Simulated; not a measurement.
Records of electronic-structure calculations.

**NaF (Villiaumite, Fm-3m): from the cell to its phonons**

The structure is cubic, space group Fm-3m (No. 225). Conventional cell: a = 4.629 Å, b = 4.629 Å, c = 4.629 Å, α = 90.00°, β = 90.00°, γ = 90.00°. Nearest to Na lie 6 F at 2.31 Å. F has 6 Na at 2.31 Å nearest. Farther neighbours and most contacts between anions are not listed.

| Property | Result |
| --- | --- |
| method | DFT PBEsol, scalar-relativistic, plane waves, PAW |
| program | unnamed code |
| settings of one run | cutoff 420 eV, 8×8×8 k-mesh, 4×4×4 q-mesh, fixed occupations |
| cost | 3 runs, 44 s in all on 4 threads of Arm Neoverse V1, shared host (the runs of this entry) |
| notes | With the macroscopic field of the longitudinal modes the top of the zone-centre spectrum lies at 400 cm⁻¹, against 239 cm⁻¹ without it. These are harmonic frequencies at zero temperature: anharmonic shifts, linewidths and thermal expansion are left out. |
| space group (within 0.01 Å) | Fm-3m |
| volume per atom | 12.4 Å³ |
| gap on the k-mesh | 6.20 eV |
| highest optical mode at the zone centre (no LO-TO term) | 239 cm⁻¹ |
| top of the zone-centre spectrum with the field | 400 cm⁻¹ |
| lowest optical zone-centre mode | 239 cm⁻¹ |
| mean high-frequency dielectric constant | 1.90 |
| mean static dielectric constant | 5.31 |
| largest Born charge (third of the trace) | 1.01 e |
| lowest mode on the q mesh (acoustic modes at Γ apart) | 100 cm⁻¹ |
| highest frequency on the path or at a solved wavevector | 400 cm⁻¹ |
| zero-point energy per atom | 40.6 meV |
| heat capacity at 300 K | 22.7 J/(mol atoms K) |
| vibrational entropy at 300 K | 26.2 J/(mol atoms K) |
| Debye temperature (second moment) | 422 K |
| imaginary modes on the 4×4×4 q mesh | none |

The structure is a minimum as far as tested: no mode is imaginary at the 8 irreducible wavevectors of the 4×4×4 mesh, and the softest away from the acoustic zeros lies at 100 cm⁻¹. Without the field, the optical modes at Γ form one degenerate level at 239 cm⁻¹.

[Hosts, paths, dates, database ids (printed as entryN), source tags and the programs' standing remarks are cut or masked in the printed files.]
